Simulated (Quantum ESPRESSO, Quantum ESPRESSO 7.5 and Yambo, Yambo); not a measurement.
# WO3 (Pm-3m): G0W0 with and without spin-orbit coupling

Wanted: the effect of spin-orbit coupling on the quasiparticle gap of WO3 (Pm-3m).

Calculated with Quantum ESPRESSO 7.5 and Yambo 5.3.0; PBEsol and many-body steps on it, plane waves.

Most raw output is cut from this account.

**1. The structure**

It takes space group Pm-3m (No. 221, cubic). The conventional cell has a = 3.806 Å, b = 3.806 Å, c = 3.806 Å, α = 90.00°, β = 90.00°, γ = 90.00°. Nearest to W lie 6 O at 1.90 Å. Nearest to O lie 2 W at 1.90 Å. Farther neighbours and most contacts between anions are not listed.

The cell and positions are those that the Materials Project relaxed with its own functionals (PBE, PBE+U or r2SCAN), kept fixed. Spin-orbit coupling is left out unless a step names it.

**2. Empty states on the mesh, 4×4×4 mesh, 83 bands**

This step: Quantum ESPRESSO 7.5; DFT, PBEsol, plane waves, norm-conserving pseudopotentials.

The sums over transitions need many empty states on a uniform mesh; this step solves for them.

pw.in

```
&control
  calculation = 'nscf'
  prefix = 'x'
  outdir = 'o'
  pseudo_dir = 'pseudo'
/
&system
  ibrav = 0
  nat = 4
  ntyp = 2
  ecutwfc = 72.0
  nbnd = 83
  force_symmorphic = .true.
/
&electrons
  conv_thr = 1e-9
  electron_maxstep = 80
  diago_full_acc = .true.
  diago_thr_init = 5e-6
/
ATOMIC_SPECIES
  W 183.84 W.upf
  O 15.999 O.upf
CELL_PARAMETERS angstrom
  3.8062047500 0.0000000000 0.0000000000
  0.0000000000 3.8062047500 0.0000000000
  0.0000000000 0.0000000000 3.8062047500
ATOMIC_POSITIONS crystal
  W 0.0000000000 0.0000000000 0.0000000000
  O 0.0000000000 0.0000000000 0.5000000000
  O 0.0000000000 0.5000000000 0.0000000000
  O 0.5000000000 0.0000000000 0.0000000000
K_POINTS automatic
  4 4 4 0 0 0
```

Command:

```bash
> OMP_NUM_THREADS=1 mpirun -n 4 pw.x -nk 4 -in pw.in > pw.out
```

Wall time 8.2 s (4 MPI ranks of Arm Neoverse V1, shared host); peak memory 0.32 GiB; 32 s of CPU time.

Numbers from this step:

```
gap                                                           : 0.5853 eV
k of the valence top                                          : -0.5, -0.5, -0.5
k of the conduction bottom                                    : 0, 0, 0
least direct gap                                              : 1.637 eV
k points computed                                             : 10
lowest point of the top converged band, above the valence top : 57.2512 eV
```

On this mesh the gap is 0.585 eV.

The density comes from a self-consistent run that is not shown.

**3. Conversion and set-up**

This step: Yambo 5.3.0; conversion and set-up on PBEsol, plane waves, norm-conserving pseudopotentials.

The states are converted to the many-body program's format and the q mesh is built.

Command:

```bash
> (cd o/x.save; p2y > p2y.log; mv SAVE ../..); yambo > setup.log
```

**4. Scalar-relativistic**

G0W0 replaces the xc potential by the self-energy, built once from these orbitals. Only a window of levels is corrected, while the sums run over the empty bands that the input names.

This step: G0W0 on PBEsol, plane waves, norm-conserving pseudopotentials.

gw1.in

```
HF_and_locXC
gw0
dyson
ppa
em1d
rim_cut
RandQpts= 1000000
RandGvec= 1 RL
EXXRLvcs= 72 Ry
VXCRLvcs= 288 Ry
Chimod= "HARTREE"
% BndsRnXp
 1 | 83 |
%
NGsBlkXp= 8.5 Ry
% LongDrXp
 1 | 1 | 1 |
%
% GbndRnge
 1 | 83 |
%
DysSolver= "n"
ExtendOut
PPAPntXp= 27.21138 eV
% QPkrange
 10 | 10 | 15 | 18 |
 1 | 1 | 15 | 18 |
%
```

Command:

```bash
> OMP_NUM_THREADS=1 mpirun -n 4 yambo -F gw1.in -J gw1 -C gw1 > gw1.log
```

This step gave:

- G0W0 gap on the points computed: 1.440 eV
- starting gap on the mesh: 0.5853 eV
- k of the valence top: -0.5, -0.5, -0.5
- k of the conduction bottom: 0, 0, 0
- least direct G0W0 gap on the computed points: 2.593 eV
- Z at the valence top: 0.7487
- Z at the conduction bottom: 0.8063

The gap on the mesh goes from 0.59 eV to 1.44 eV, a correction of +0.85 eV.

**5. Empty states on the mesh, 4×4×4 mesh, 166 bands**

This step: Quantum ESPRESSO 7.5; DFT, PBEsol with spin-orbit coupling, plane waves, norm-conserving pseudopotentials.

Changes to pw.in since step 2:

```diff
@@ -11,4 +11,6 @@
   ecutwfc = 72.0
-  nbnd = 83
+  nbnd = 166
   force_symmorphic = .true.
+  noncolin = .true.
+  lspinorb = .true.
 /
```

Command:

```bash
> OMP_NUM_THREADS=1 mpirun -n 4 pw.x -nk 4 -in pw.in > pw.out
```

Run time: 49 s. Hardware: 4 MPI ranks; peak memory 0.67 GiB.

Numbers from this step:

```
gap                                                           : 0.4032 eV
k of the valence top                                          : -0.5, -0.5, -0.5
k of the conduction bottom                                    : 0, 0, 0
least direct gap                                              : 1.395 eV
k points computed                                             : 10
lowest point of the top converged band, above the valence top : 57.2443 eV
```

On this mesh the gap is 0.403 eV.

The density comes from a self-consistent run that is not shown, made with spin-orbit coupling and fully relativistic files.

**6. Conversion and set-up**

This step: Yambo 5.3.0; conversion and set-up on PBEsol with spin-orbit coupling, plane waves, norm-conserving pseudopotentials.

Command:

```bash
> (cd o/x.save; p2y > p2y.log; mv SAVE ../..); yambo > setup.log
```

**7. With spin-orbit coupling**

This step: G0W0 on PBEsol with spin-orbit coupling, plane waves, norm-conserving pseudopotentials.

gw4.in

```
HF_and_locXC
gw0
dyson
ppa
em1d
rim_cut
RandQpts= 1000000
RandGvec= 1 RL
EXXRLvcs= 72 Ry
VXCRLvcs= 288 Ry
Chimod= "HARTREE"
% BndsRnXp
 1 | 166 |
%
NGsBlkXp= 8.5 Ry
% LongDrXp
 1 | 1 | 1 |
%
% GbndRnge
 1 | 166 |
%
DysSolver= "n"
ExtendOut
PPAPntXp= 27.21138 eV
% QPkrange
 10 | 10 | 29 | 36 |
 1 | 1 | 29 | 36 |
%
```

Command:

```bash
> OMP_NUM_THREADS=1 mpirun -n 4 yambo -F gw4.in -J gw4 -C gw4 > gw4.log
```

Numbers from this step:

```
G0W0 gap on the points computed              : 1.259 eV
starting gap on the mesh                     : 0.4032 eV
k of the valence top                         : -0.5, -0.5, -0.5
k of the conduction bottom                   : 0, 0, 0
least direct G0W0 gap on the computed points : 2.338 eV
Z at the valence top                         : 0.7486
Z at the conduction bottom                   : 0.8058
```

Against G0W0 in Yambo (4×4×4 mesh, 83 bands, screening to 115.6 eV, Godby-Needs plasmon pole), the gap moves by −0.181 eV.

**8. The runs together**

```tsv
run	mesh	bands	screening cutoff (eV)	DFT gap (eV)	gap on the mesh (eV)	direct (eV)
scalar-relativistic	4×4×4	83	115.6	0.585	1.440	2.593
with spin-orbit coupling	4×4×4	166	115.6	0.403	1.259	2.338
```

**9. Outcome**

```yaml
scalar_relativistic: 1.440 eV
with_spin_orbit_coupling: 1.259 eV
known_limits: not at the basis limit; no spin-orbit coupling in some runs; coarse k mesh
```

With spin-orbit coupling: −0.181 eV against scalar-relativistic, −0.182 eV of it in the start. Bands and cutoff are finite, so the gap is not at the basis limit. The miss can reach some tenths of an eV and take either sign; the mesh is an error of its own. In the G0W0 runs levels were corrected at 2 k points alone, so a gap called «on the mesh» is the least over those, and an edge elsewhere would be missed. The 4×4×4 mesh is coarse for this cell, which bears on the long-range parts of exchange and screening.

[Paths, hosts, dates, memory and timing lines, banners, echoed tables and standing remarks are left out of the program output.]

[Logs are printed without paths, hosts, clocks, repeated set-up lines and the standing remarks that a program may print on its own settings, such as how far it seeks lower states.]

[Runs of the session that timed out or met a known fault of the program may be left out.]

[Hosts, paths, dates, database ids (printed as entryN), source tags and the programs' standing remarks are cut or masked in the printed files.]
